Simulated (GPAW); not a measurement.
# CaS (Oldhamite): what the settings do to the optical spectrum

Settings are changed, step by step, from a base run on CaS (Oldhamite). The cell comes from an older database entry, whose edges can differ from later determinations, mostly by under a per cent.

Main program and level: GPAW 26.7.0; DFT, LDA, plane-wave PAW (GPAW data sets), scalar-relativistic, RPA, optical limit.

The database entry behind the starting cell differs from later determinations by our own check (0.1 to 0.3 % short, probably kX units), so it need not match the best structure at ambient conditions.

**1. The starting structure**

It takes space group Fm-3m (No. 225, cubic). The conventional cell has a = 5.686 Å, b = 5.686 Å, c = 5.686 Å, α = 90.00°, β = 90.00°, γ = 90.00°. Nearest to Ca lie 6 S at 2.84 Å. Nearest to S lie 6 Ca at 2.84 Å. Farther neighbours and most contacts between anions are not listed.

**2. Ground state**

First the ground state: is it a metal or has it a gap?

This step: DFT, LDA, plane-wave PAW (GPAW data sets), scalar-relativistic, ground state (GPAW 26.7.0).

gs.py

```python
from ase import Atoms
from ase.dft.bandgap import bandgap
from gpaw import GPAW, PW, FermiDirac

atoms = Atoms(['Ca', 'S'],
              cell=[[0.000000000000, 2.843000000000, 2.843000000000],
                    [2.843000000000, 0.000000000000, 2.843000000000],
                    [2.843000000000, 2.843000000000, 0.000000000000]],
              scaled_positions=[[0.000000000000, 0.000000000000, 0.000000000000],
                                [0.500000000000, 0.500000000000, 0.500000000000]],
              pbc=[True, True, True])
atoms.calc = GPAW(mode=PW(400), xc='LDA', kpts={'size': (7, 7, 7), 'gamma': True},
                  occupations=FermiDirac(0.05), maxiter=150, txt='gs.txt')
print('energy (eV)', atoms.get_potential_energy())
print('Fermi level (eV)', atoms.calc.get_fermi_level())
print('valence electrons', atoms.calc.get_number_of_electrons())
print('gap (eV)', bandgap(atoms.calc, output=None)[0])
print('direct gap (eV)', bandgap(atoms.calc, direct=True, output=None)[0])
atoms.calc.write('gs.gpw')
```

Started as:

```
> OMP_NUM_THREADS=1 python gs.py
```

Numbers of over 12 decimals in the logs are rounded to 6 here.

Log:

```text
__  _  _
 | _ |_)|_||  |
 |__||  | ||/\| - 26.7.0

Versions:
  Python: 3.12.14
  ASE:    3.29.0
  Numpy:  2.5.5
  Scipy:  1.18.1
  Libxc:  7.0.0

Input parameters:
  mode=PW(ecut=400.0),
  kpts=MonkhorstPack(size=(7, 7, 7), gamma=True),
  maxiter=150,
  occupations=Occupations(name='fermi-dirac', width=0.05, fixmagmom=False),
  xc=XC(name='LDA')

Diagonalizing LCAO Hamiltonian
Converting LCAO to pw mode

[...]
|          7 |         4.006 |     2.000 |
|          8 |         7.910 |     0.000 |

Gap: 2.692 eV
Transition (v -> c):
  (s=0, k=0, n=7, [0.00, 0.00, 0.00]) -> (s=0, k=15, n=8, [0.43, 0.43, -0.14])
Direct/indirect transitions are different
Direct gap: 3.608 eV
Transition at: (s=0, k=15, n=7, [0.43, 0.43, -0.14])

--- standard output ---
energy (eV) -11.471653
Fermi level (eV) 5.546683
valence electrons 16.0
gap (eV) 2.692468
direct gap (eV) 3.607595
[key lines of the parts left out:]
Converged in 9 steps
Free energy:     -11.471653
dipole moment: (-18.824398, -18.824398, -18.824398)  # |e|*Ang
```

Run time: 3.5 s. Hardware: 1 thread of Arm Neoverse V1, shared host; peak memory 0.15 GiB.

Read-outs, printed or worked out from the files:

| Quantity | Value |
| --- | --- |
| energy | -11.47 eV |
| Fermi energy | 5.547 eV |
| gap on the k-mesh | 2.692 eV |
| direct gap on the mesh | 3.608 eV |
| electrons | 16 |

There is a gap, 2.69 eV on this mesh (points off the mesh can give less), so no carriers' term is needed.

**3. Bands for the response**

The response needs many more empty bands than the density does.

This step: DFT, LDA, plane-wave PAW (GPAW data sets), scalar-relativistic, bands at fixed density (GPAW 26.7.0).

nscf.py

```python
from ase.dft.bandgap import bandgap
from gpaw import GPAW, FermiDirac

calc = GPAW('gs.gpw').fixed_density(kpts={'size': (16, 16, 16), 'gamma': True}, nbands=38, convergence={'bands': 32},
                                    occupations=FermiDirac(0.001), txt='nscf.txt')
print('gap (eV)', bandgap(calc, output=None)[0])
print('direct gap (eV)', bandgap(calc, direct=True, output=None)[0])
print('top band over the Fermi level (eV)', min(calc.get_eigenvalues(kpt=k)[31] for k in range(len(calc.get_ibz_k_points()))) - calc.get_fermi_level())
calc.write('full.gpw', mode='all')
```

Started as:

```
> OMP_NUM_THREADS=1 python nscf.py
```

Log:

```text
Diagonalizing LCAO Hamiltonian
Converting LCAO to pw mode
convergence criteria:
- Maximum integral of absolute [eigenst]ate change: 4e-08 eV^2 / valence electron
maximum number of iterations: 150

SCF iterations
|iter     |      energy | eigst |  dens |
|iter:   1||             | +3.47 |       |
|iter:   2||             | +1.81 |       |
|iter:   3||             | +0.20 |       |
[...]
|iter:  10||             | -6.54 |       |
|iter:  11||             | -7.20 |       |
|iter:  12||             | -7.74c|       |
SCF steps: 12
  __  _  _
 | _ |_)|_||  |
 |__||  | ||/\| - 26.7.0

Versions:
  Python: 3.12.14
  ASE:    3.29.0
  Numpy:  2.5.5
  Scipy:  1.18.1
  Libxc:  7.0.0

Input parameters:
  mode=PW(ecut=400.0),
  convergence={'bands': 32},
  gpts=array([20, 20, 20]),
  kpts=MonkhorstPack(size=(16, 16, 16), gamma=True),
  maxiter=150,
  nbands=38,
  occupations=Occupations(name='fermi-dirac', width=0.001, fixmagmom=False),
  parallel={},
  xc=XC(name='LDA')

--- standard output ---
gap (eV) 2.163809
direct gap (eV) 2.990098
top band over the Fermi level (eV) 25.459759
```

Wall time 79 s (1 thread); peak memory 0.24 GiB.

Numbers from this step:

| Property | Result |
| --- | --- |
| gap on the k-mesh | 2.164 eV |
| direct gap on the mesh | 2.990 eV |

**4. Dielectric function, RPA**

Local fields let the induced charge screen the field inside the cell, which as a rule lowers ε, most along directions where the density is uneven.

This step: DFT, LDA, plane-wave PAW (GPAW data sets), scalar-relativistic, RPA, optical limit (GPAW 26.7.0).

df.py

```python
from gpaw.response.df import DielectricFunction

df = DielectricFunction('full.gpw', frequencies={'type': 'nonlinear', 'domega0': 0.03, 'omega2': 8},
                        ecut=30,
                        eta=0.15,
                        nbands=32,
                        txt='df.txt')
for direction in ['x']:
    df.get_dielectric_function(xc='RPA', direction=direction, filename=f'df_{direction}.csv')
```

Started as:

```
> OMP_NUM_THREADS=1 python df.py
```

Log:

```text
Using integrator: PointIntegrator
NonLinearFrequencyDescriptor(from 0.000 to 69.634 eV, 505 points)
Nonperiodic BCs:  [False False False]
Using integrator: PointIntegrator
NonLinearFrequencyDescriptor(from 0.000 to 69.634 eV, 505 points)
Nonperiodic BCs:  [False False False]

Calculating chi0 body with:
    Ground state adapter containing:
    Number of spins: 1
    Number of kpoints: 4096
    Number of irreducible kpoints: 145
    Number of completely occupied states: 8
    Number of partially occupied states: 8

    Linear response parametrization:
    q_c: [0.0, 0.0, 0.0]
[...]
Calculating chi0 optical extensions with:
    Ground state adapter containing:
    Number of spins: 1
    Number of kpoints: 4096
    Number of irreducible kpoints: 145
    Number of completely occupied states: 8
    Number of partially occupied states: 8

    Linear response parametrization:
    Number of frequency points: 505
    Planewave cutoff: 30.0
    Number of bands: 32
    Number of planewaves: 15
    Broadening (eta): 0.15
Integrating chi0 head and wings.

Symmetries of q_c:
    Direct symmetries (Uq -> q): 48
    Indirect symmetries (TUq -> q): 0
In total 48 allowed symmetries.

145 groups of equivalent kpoints. 96.4599609375% reduction.

Integral kind: spectral function wings
```

Run time: 12 s. Hardware: 1 thread; peak memory 0.22 GiB.

This step gave:

| Quantity | Value |
| --- | --- |
| electronic dielectric constant ε∞, mean over x, y and z (by symmetry where fewer were run) | 4.982 |
| main peak of Im epsilon, first axis | 6.023 eV |

Values under the direct gap are tails of Lorentzian lines. Im ε, E ∥ x against photon energy; read off at these points:

photon energy (eV), Im ε, E ∥ x and a bar:
```
      0.0       0.00 
      0.5       0.02 
      1.0       0.04 
      1.5       0.07 
      2.0       0.12 #
      2.5       0.24 #
      3.0       0.92 ####
      3.5       2.50 ############
      4.0       3.77 #################
      4.5       4.48 #####################
      5.0       5.22 ########################
      5.5       5.65 ##########################
      6.0       6.48 ##############################
      6.5       6.05 ############################
      7.0       5.88 ###########################
      7.5       5.89 ###########################
      8.0       4.84 ######################
      8.5       3.60 #################
      9.0       2.89 #############
      9.5       1.67 ########
     10.0       1.37 ######
     10.5       1.41 #######
     11.0       1.33 ######
     11.5       1.66 ########
     12.0       1.95 #########
     12.5       1.56 #######
     13.0       1.05 #####
     13.5       0.93 ####
     14.0       0.80 ####
     14.5       0.84 ####
     15.0       0.65 ###
     15.5       0.65 ###
     16.0       0.71 ###
     16.5       0.62 ###
     17.0       0.85 ####
     17.5       0.79 ####
     18.0       0.55 ###
     18.5       0.51 ##
     19.0       0.52 ##
     19.5       0.43 ##
```

The Im ε, E ∥ x has its highest peak at 6.02 eV. 

**5. Fewer bands**

Transitions reach only as high as the empty bands summed, and the bands left out also lower the static response.

Changes to df.py since step 4:

```diff
@@ -5,3 +5,3 @@
                         eta=0.15,
-                        nbands=32,
+                        nbands=16,
                         txt='df.txt')
```

Started as:

```
> OMP_NUM_THREADS=1 python df.py
```

Log:

```text
Using integrator: PointIntegrator
NonLinearFrequencyDescriptor(from 0.000 to 51.823 eV, 470 points)
Nonperiodic BCs:  [False False False]
Using integrator: PointIntegrator
NonLinearFrequencyDescriptor(from 0.000 to 51.823 eV, 470 points)
Nonperiodic BCs:  [False False False]

Calculating chi0 body with:
    Ground state adapter containing:
    Number of spins: 1
    Number of kpoints: 4096
    Number of irreducible kpoints: 145
    Number of completely occupied states: 8
    Number of partially occupied states: 8

    Linear response parametrization:
    q_c: [0.0, 0.0, 0.0]
[...]
Calculating chi0 optical extensions with:
    Ground state adapter containing:
    Number of spins: 1
    Number of kpoints: 4096
    Number of irreducible kpoints: 145
    Number of completely occupied states: 8
    Number of partially occupied states: 8

    Linear response parametrization:
    Number of frequency points: 470
    Planewave cutoff: 30.0
    Number of bands: 16
    Number of planewaves: 15
    Broadening (eta): 0.15
Integrating chi0 head and wings.

Symmetries of q_c:
    Direct symmetries (Uq -> q): 48
    Indirect symmetries (TUq -> q): 0
In total 48 allowed symmetries.

145 groups of equivalent kpoints. 96.4599609375% reduction.

Integral kind: spectral function wings
```

Elapsed: 6.7 s, on 1 thread; peak memory 0.23 GiB.

Numbers from this step:

- electronic dielectric constant ε∞, mean over x, y and z (by symmetry where fewer were run): 4.896
- main peak of Im epsilon, first axis: 6.031 eV

The runs together. Im ε against photon energy; read off at these points:

```
photon energy (eV)  base run  fewer bands
               0.0         0            0
               0.5    0.0193       0.0190
               1.0    0.0417       0.0409
               1.5    0.0720       0.0705
               2.0     0.122        0.119
               2.5     0.236        0.229
               3.0     0.920        0.881
               3.5      2.50         2.39
               4.0      3.77         3.63
               4.5      4.48         4.37
               5.0      5.22         5.13
               5.5      5.65         5.57
               6.0      6.48         6.40
               6.5      6.05         6.01
               7.0      5.88         5.94
               7.5      5.89         6.03
               8.0      4.84         5.10
               8.5      3.60         3.93
               9.0      2.89         3.23
               9.5      1.67         1.98
              10.0      1.37         1.62
              10.5      1.41         1.74
              11.0      1.33         1.78
              11.5      1.66         2.55
              12.0      1.95         2.94
              12.5      1.56            -
              13.0      1.05            -
              13.5     0.927            -
              14.0     0.801            -
              14.5     0.838            -
              15.0     0.654            -
              15.5     0.651            -
              16.0     0.709            -
              16.5     0.622            -
              17.0     0.846            -
              17.5     0.788            -
              18.0     0.546            -
              18.5     0.507            -
              19.0     0.523            -
              19.5     0.430            -
```

ε∞ goes from 4.98 to 4.90 and the main peak hardly moves (6.023 to 6.031 eV), at about the same cost with the bands' step included (this step alone took 6.7 s, against 12 s).

The Im ε (base run) has its highest peak at 6.02 eV. 

**6. Broadening, 0.5 eV**

The broadening is typed; it stands in for lifetimes and for the finite mesh, and it sets peak heights.

Changes to df.py since step 5:

```diff
@@ -4,4 +4,4 @@
                         ecut=30,
-                        eta=0.15,
-                        nbands=16,
+                        eta=0.5,
+                        nbands=32,
                         txt='df.txt')
```

Started as:

```
> OMP_NUM_THREADS=1 python df.py
```

Log:

```text
Using integrator: PointIntegrator
NonLinearFrequencyDescriptor(from 0.000 to 69.634 eV, 505 points)
Nonperiodic BCs:  [False False False]
Using integrator: PointIntegrator
NonLinearFrequencyDescriptor(from 0.000 to 69.634 eV, 505 points)
Nonperiodic BCs:  [False False False]

Calculating chi0 body with:
    Ground state adapter containing:
    Number of spins: 1
    Number of kpoints: 4096
    Number of irreducible kpoints: 145
    Number of completely occupied states: 8
    Number of partially occupied states: 8

    Linear response parametrization:
    q_c: [0.0, 0.0, 0.0]
[...]
Calculating chi0 optical extensions with:
    Ground state adapter containing:
    Number of spins: 1
    Number of kpoints: 4096
    Number of irreducible kpoints: 145
    Number of completely occupied states: 8
    Number of partially occupied states: 8

    Linear response parametrization:
    Number of frequency points: 505
    Planewave cutoff: 30.0
    Number of bands: 32
    Number of planewaves: 15
    Broadening (eta): 0.5
Integrating chi0 head and wings.

Symmetries of q_c:
    Direct symmetries (Uq -> q): 48
    Indirect symmetries (TUq -> q): 0
In total 48 allowed symmetries.

145 groups of equivalent kpoints. 96.4599609375% reduction.

Integral kind: spectral function wings
```

The job ended after 12 s (1 thread; peak memory 0.23 GiB).

This step gave:

| Quantity | Value |
| --- | --- |
| electronic dielectric constant ε∞, mean over x, y and z (by symmetry where fewer were run) | 4.954 |
| main peak of Im epsilon, first axis | 6.134 eV |

(Continued in part 2 of 2.)

[Machine, clock and banner lines and Python warnings are left out of the logs.]

[Logs are printed without paths, hosts, clocks, repeated set-up lines and the standing remarks that a program may print on its own settings, such as how far it seeks lower states.]

[Hosts, paths, dates, database ids (printed as entryN), source tags and the programs' standing remarks are cut or masked in the printed files.]
